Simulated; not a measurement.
# How HfSi2 absorbs and reflects light

Aim: the dielectric function of HfSi2, and the optical constants that follow from it.

Program: an electronic-structure code. Level of theory: DFT, PBE, plane-wave PAW, default files, scalar-relativistic, independent-particle optical response without local fields. Results are calculated unless marked as measured.

## Step 1: The starting structure

It takes space group Cmcm (No. 63, orthorhombic). Conventional cell: a = 3.672 Å, b = 14.570 Å, c = 3.641 Å, α = 90.00°, β = 90.00°, γ = 90.00°. Nearest to Hf lie 10 Si at 2.67 to 3.02 Å. Nearest to Si lie 4 Si at 2.59 Å and 4 Hf at 2.78 to 2.79 Å. Si has 2 Si at 2.50 Å and 6 Hf at 2.67 to 3.02 Å nearest. Farther neighbours are not listed.

## Step 2: Ground state and bands

First the ground state: is it a metal or has it a gap?

This step: DFT, PBE, plane-wave PAW, default files, scalar-relativistic, ground state.

input.yaml

```yaml
crystal:
  lattice:
    - [1.836, -7.285, 0.0]
    - [1.836, 7.285, 0.0]
    - [0.0, 0.0, 3.641]
  atoms:
    - { symbol: Hf, position: [0.106, 0.894, 0.25] }
    - { symbol: Hf, position: [0.894, 0.106, 0.75] }
    - { symbol: Si, position: [0.75, 0.25, 0.25] }
    - { symbol: Si, position: [0.25, 0.75, 0.75] }
    - { symbol: Si, position: [0.441, 0.559, 0.25] }
    - { symbol: Si, position: [0.559, 0.441, 0.75] }
kpoints:
  mp_grid: { grid: [6, 6, 6] }
  band_path:
    path:
      - [[0.0, 0.0, 0.0], [0.26587911, 0.26587911, 0.0], [0.0, 0.5, 0.0], [0.0, 0.5, 0.5], [0.26587911, 0.26587911, 0.5], [0.0, 0.0, 0.5], [0.0, 0.0, 0.0], [-0.5, 0.5, 0.0], [-0.26587911, 0.73412089, 0.0], [-0.26587911, 0.73412089, 0.5], [-0.5, 0.5, 0.5], [-0.5, 0.5, 0.0]]
      - [[0.0, 0.0, 0.5], [-0.5, 0.5, 0.5]]
    npoints: 5
scf:
  occupations: { method: fermi_dirac, width: 0.05 }
  n_extra_bands: 10
hamiltonian:
  xc: pbe
  pseudopotentials: { kind: paw }
output:
  forces: true
  stress: true
  populations: true
  write_bands: true
  write_density: true
  write_potential: true
  elf: true
  volumetric_format: npy
```

Command:

```bash
> dft run input.yaml --threads 4 --pin off --max-ram 8192MiB --backend cpu --events-out ev --progress --plain --runs-dir out
```

Numbers of over 12 decimals in the logs are rounded to 6 here.

Log:

```text
basis.fft_grid_basis auto: the FFT boxes are laid along the combinations [[1, 1, 0], [0, 1, 0], [0, 0, 1]] of the cell's own vectors, 3.672, 7.513 and 3.641 Å long. The dense box has 25×54×25 points. Along the cell's own vectors, as sized, it would have 54×54×25, 2.16 times as many. Of the 8 symmetry operations that the crystal satisfies within crystal.symmetry.tolerance (time reversal apart; of a slab, those that ke [...]
scf.n_extra_bands = 10 over 34 filled bands (N_el = 68.0): the run solves 44 bands
Engine: dft, aarch64-unknown-linux-gnu
Pseudopotentials: kind: paw
Pseudopotential: Hf, paw, valence charge 26, recommended cutoff 420 eV (normal), Hf.paw
Pseudopotential: Si, paw, valence charge 4, recommended cutoff 420 eV (normal), Si.paw
Functional definition: PBE
  parameter kappa = 0.804
  parameter beta = 0.066725
  exchange = pbe_x(kappa = kappa, mu = beta*pi^2/3)
  correlation = pbe_c(beta = beta)
Crystal: 6 atoms, lattice volume = 97.399 Å³
Basis set: ecut = 420 eV, 1915 PW (Γ), FFT grids on a1+a2, a2, a3, exchange–correlation on 50×108×50 points (8 copies of the dense FFT grid, shifted against one another)
Bands: 44, of which v1, the nominal top of the filled ones, is band 34 counted from 1 (33 counted from 0)
Symmetry: 8 space group operations
Space group: Cmcm (ITA 63), of the structure as read, at distance tolerance 4.6e-5 Å
k-points: 52 of 216
Non-local potential: Hf, projectors of the file, l = 0: 3, l = 1: 2, l = 2: 2, l = 3: 3
Non-local potential: Si, projectors of the file, l = 0: 2, l = 1: 2, l = 2: 2
PAW form: soft (Blöchl's): semilocal exchange-correlation on the pseudo side does not see the compensation charge
PAW one-centre angular grid: Hf, 590 points (default); XC on 64 Gauss nodes
PAW one-centre angular grid: Si, 110 points (default); XC on 64 Gauss nodes
Initial density: superposition of atomic densities (neutral atoms: chi_scale 0, normalization atom), corrected by the library's trained network
Initial wavefunctions: pseudopotential atomic-orbital guess
Functional: x = pbe(κ = 0.804, μ = 0.219515), c = pbe(β = 0.066725)
SCF iter   1: F=—  HF=-33989.283252 eV  |F-HF|=—  |Δ(HF+E_count)|=         —  Δρ=2.63e-3  dr2=1.90e-2  ethr=1.77e-3  ⟨swp⟩=6.1  Hψ=8817  notcnv=0  defer=26
preconditioner: auto → Kerker (q_TF=auto, 2.570 Å⁻¹)  [metal: Δε(μ)=0.042 eV  Ē_g=11.636 eV  σ=0.050 eV  W_gap=0.21  n_scr=30 (ndim 8)  ℏωp=27.1 eV  f_vac=0.000  D(μ)=1.49/eV (n_scr^D=2)]
SCF iter   2: F=—  HF=-33989.283728 eV  |F-HF|=—  |Δ(HF+E_count)|=   4.76e-4  Δρ=1.59e-3  dr2=8.28e-3  ethr=2.80e-5  ⟨swp⟩=1.9  Hψ=2827  notcnv=0  defer=61
SCF iter   3: F=—  HF=-33989.283434 eV  |F-HF|=—  |Δ(HF+E_count)|=   2.95e-4  Δρ=2.79e-4  dr2=2.43e-4  ethr=1.22e-5  ⟨swp⟩=2.1  Hψ=2695  notcnv=0  defer=61
SCF iter   4: F=—  HF=-33989.283342 eV  |F-HF|=—  |Δ(HF+E_count)|=   9.11e-5  Δρ=2.57e-4  dr2=1.10e-4  ethr=3.58e-7  ⟨swp⟩=2.0  Hψ=3933  notcnv=0  defer=61
SCF iter   5: F=—  HF=-33989.283303 eV  |F-HF|=—  |Δ(HF+E_count)|=   4.00e-5  Δρ=9.08e-5  dr2=2.18e-5  ethr=1.61e-7  ⟨swp⟩=2.0  Hψ=3506  notcnv=0  defer=61
SCF iter   6: F=—  HF=-33989.283267 eV  |F-HF|=—  |Δ(HF+E_count)|=   3.54e-5  Δρ=2.73e-5  dr2=1.53e-6  ethr=3.21e-8  ⟨swp⟩=2.0  Hψ=2531  notcnv=0  defer=61
SCF iter   7: F=-33989.283267 eV  HF=-33989.283267 eV  |F-HF|=8.19e-9  |Δ(HF+E_count)|=   2.59e-7  Δρ=5.57e-6  dr2=4.18e-8  ethr=1.47e-10  ⟨swp⟩=11.1  Hψ=16863  notcnv=0
SCF 1 converged in 7 iterations: F = -33989.283267 eV  dr2 = 4.18e-8
  greatest PAW one-centre occupation: 0.998 electrons in one spin orbital (limit 2), on the Hf atom at site 1 (counted from 0), in its partial waves of l = 0
NSCF: frozen V_eff on 62 k-points
SCF converged after 7 iterations
Free energy (F): -33989.283267 eV
Harris-Foulkes:  -33989.283267 eV  (|F-HF|=8.19e-9)
Internal energy: -33989.270583 eV  (E = F + TS)
E sigma→0 (E₀):  -33989.276925 eV
Entropy (-TS):   -0.012684 eV (-2.114 meV/atom)
Fermi energy:    15.694405 eV
--- Per-component energies (eV) ---
  E_band       = -7.344407
  E_kinetic    = 1017.826987
  E_local      = -13057.391967  (includes V_loc(G=0)·N_el)
  E_nonlocal   = -2386.390746
  E_hartree    = 6153.561564
  E_xc         = -826.088444
  E_vxc        = -726.908922  (∫ρ·V_xc dr)
  E_paw        = -15905.077685  (= ΣΔE_a)
  E_vpaw       = 2838.405137  (= ΣTr[D̂ρ^β])
  E_aug_tail   = 0.000023  (compensation charges beyond the density's cutoff)
  E_ewald      = -8985.710315
  E_smearing   = -0.012684  (= −TS)
  E_closure    = -0.000000  (closes the sum)
  Σ components = -33989.283267   (vs F -33989.283267, Δ=0.00e0)
--- Forces (eV/Å), atoms counted from 1 ---
  atom   1  Hf     0.00000000     0.16593281     0.00000000
  atom   2  Hf     0.00000000    -0.16593281     0.00000000
  atom   3  Si     0.00000000     0.00849338     0.00000000
  atom   4  Si     0.00000000    -0.00849338     0.00000000
  atom   5  Si     0.00000000    -0.65088111     0.00000000
  atom   6  Si     0.00000000     0.65088111     0.00000000
  max |Σ_I F_I| component: 0.00e0 eV/Å
--- Stress (GPa, compression-positive) ---
        3.110962       0.000000       0.000000
        0.000000      -0.584500       0.000000
        0.000000       0.000000       1.267489
  P = ⅓ Tr σ = 1.2647 GPa (12.647 kbar)
--- Band table (eV; the first three rows and the last of 52) ---
  k-point 0: bands = [... 30 lower, 13.0589, 13.3853, 13.4009, 15.8073, 16.7374, 16.9663, 17.2908, 17.4232, ... 6 higher]
  k-point 1: bands = [... 30 lower, 13.3434, 13.3462, 14.3079, 15.6352, 16.2078, 16.4688, 16.7578, 17.0947, ... 6 higher]
  k-point 2: bands = [... 30 lower, 13.3691, 13.5490, 14.8685, 15.4849, 15.5359, 16.2394, 17.2153, 17.5390, ... 6 higher]
  k-point 51: bands = [... 30 lower, 13.2959, 13.2959, 14.7109, 14.7109, 15.6592, 15.6592, 18.2089, 18.2089, ... 6 higher]
--- Löwdin populations: 6 sites ---
  site symbol       q [e]
     0     Hf     25.8866
     1     Hf     25.8866
     2     Si      3.9642
     3     Si      3.9642
     4     Si      4.0049
     5     Si      4.0049
  spilling = 0.004243 (of n_electrons = 68.000000)
```

It took 8 s on 4 threads of Arm Neoverse V1, shared host; peak memory 0.51 GiB.

This step gave:

* free energy: -33989.2833 eV
* Fermi energy: 15.69 eV
* electrons: 68
* symmetry operations: 8
* pressure: 1.265 GPa
* volume: 97.40 Å³
* gap on the path: 0 eV

There are states at the Fermi level within the smearing, so the occupations stay smeared and the carriers get a Drude term. The cell is left with a pressure of 1.3 GPa and forces up to 0.65 eV/Å, as it stands unrelaxed at this level.

The electronic bands at the labelled points (eV, zero at the Fermi level; # counts the bands kept):

| point | #10 | #11 | #12 | #13 | #14 | #15 | #16 | #17 |
| --- | --- | --- | --- | --- | --- | --- | --- | --- |
| Γ | -2.64 | -2.31 | -2.29 | 0.11 | 1.04 | 1.27 | 1.60 | 1.73 |
| 0.40 of the way | -2.66 | -2.29 | -1.72 | -0.26 | 0.27 | 1.08 | 1.48 | 1.48 |
| X | -1.80 | -1.64 | -1.05 | -0.65 | -0.23 | 0.99 | 1.18 | 1.72 |
| 0.60 of the way | -1.86 | -1.77 | -0.97 | -0.65 | -0.34 | 0.84 | 1.16 | 2.01 |
| S | -1.97 | -1.76 | -0.94 | -0.55 | -0.49 | 0.78 | 1.16 | 2.19 |
| 0.60 of the way | -3.67 | -3.24 | -2.34 | -2.30 | 1.22 | 1.22 | 2.17 | 2.61 |
| R | -3.50 | -3.50 | -2.57 | -2.57 | 1.74 | 1.74 | 2.62 | 2.62 |
| 0.60 of the way | -3.50 | -3.50 | -2.57 | -2.57 | 1.51 | 1.51 | 2.88 | 2.88 |
| A | -3.50 | -3.50 | -2.57 | -2.57 | 1.38 | 1.38 | 2.99 | 2.99 |
| 0.40 of the way | -3.37 | -3.37 | -2.20 | -2.20 | 0.66 | 0.66 | 3.35 | 3.35 |
| Z | -2.07 | -2.07 | -0.18 | -0.18 | 0.10 | 0.10 | 1.78 | 1.78 |
| 0.40 of the way | -2.42 | -2.17 | -0.79 | -0.42 | -0.13 | 0.55 | 1.30 | 2.09 |
| Γ | -2.64 | -2.31 | -2.29 | 0.11 | 1.04 | 1.27 | 1.60 | 1.73 |
| 0.40 of the way | -2.37 | -2.18 | -1.97 | 0.02 | 1.22 | 1.44 | 1.56 | 1.65 |
| Y | -2.52 | -1.98 | -1.67 | 0.43 | 1.16 | 1.30 | 1.46 | 1.89 |
| 0.40 of the way | -2.65 | -2.01 | -0.24 | -0.18 | 0.29 | 0.32 | 0.82 | 1.71 |
| X1 | -1.80 | -1.64 | -1.05 | -0.65 | -0.23 | 0.99 | 1.18 | 1.72 |
| 0.40 of the way | -2.91 | -2.79 | -1.92 | -1.89 | 0.70 | 1.41 | 1.83 | 2.02 |
| A1 | -3.50 | -3.50 | -2.57 | -2.57 | 1.38 | 1.38 | 2.99 | 2.99 |
| 0.40 of the way | -3.25 | -3.25 | -2.88 | -2.88 | 1.52 | 1.52 | 2.43 | 2.43 |
| T | -2.40 | -2.40 | -0.98 | -0.98 | -0.04 | -0.04 | 2.51 | 2.51 |
| 0.40 of the way | -2.37 | -2.20 | -1.55 | -1.16 | 0.64 | 1.25 | 1.29 | 1.90 |
| Y | -2.52 | -1.98 | -1.67 | 0.43 | 1.16 | 1.30 | 1.46 | 1.89 |
| jump to Z | -2.07 | -2.07 | -0.18 | -0.18 | 0.10 | 0.10 | 1.78 | 1.78 |
| 0.40 of the way | -2.41 | -2.41 | -0.50 | -0.50 | 0.02 | 0.02 | 2.26 | 2.26 |
| T | -2.40 | -2.40 | -0.98 | -0.98 | -0.04 | -0.04 | 2.51 | 2.51 |

ELF in the bc plane of the conventional cell at fractional x = 0.000, with atoms of Hf and Si within 0.2 Å of it. It is the smooth field of the valence electrons, not physical close to the nuclei.

Ten even steps from '0' (0.06) to '9' (0.82), each cell a mean:
```
22100126875576556777776687422346632587511
23322269843478643455642457410023314899830
23332369844479643345532446410012214999940
22211148853478545566654467410134423799720
21012125886565457888887887433457752355201
10368732565321368766777775457646884100012
11699962232100266433565444578533697422232
12799972121000265432454333589533698533333
11589952343210367544666654578534796211122
10145423676543368877888886445557873122111
```

Electrostatic potential energy in the bc plane of the conventional cell at fractional x = 0.000, with atoms of Hf and Si within 0.2 Å of it. With pseudopotentials it is smooth inside the atoms' cores, unlike the true potential.

Values in eV, 6 rows by 16 columns, each cell a mean:
```
 16  12  13  -9 -16  15  15  13 -12 -14  15  16  14  -3 -21   4
 17  16  15 -23 -32  13  17  14 -27 -30  14  17  16  -9 -22  -2
 15   7  10  -1  -6  16  14  11  -3  -4  16  14  12   2 -15   7
  9 -19  -9  14  15  16  -7 -19  12  15  16  -9 -16  12  12  16
  5 -22 -16  14  17  16 -20 -35  11  17  15 -23 -32  13  16  17
 11 -13  -3  12  13  17   1  -8  11  13  16  -1  -6  11   7  14
```

(Part 1 of 2 ends here.)

[Logs are printed without paths, hosts, clocks, repeated set-up lines and the standing remarks that a program may print on its own settings, such as how far it seeks lower states.]

[Hosts, paths, dates, database ids (printed as entryN), source tags and the programs' standing remarks are cut or masked in the printed files.]
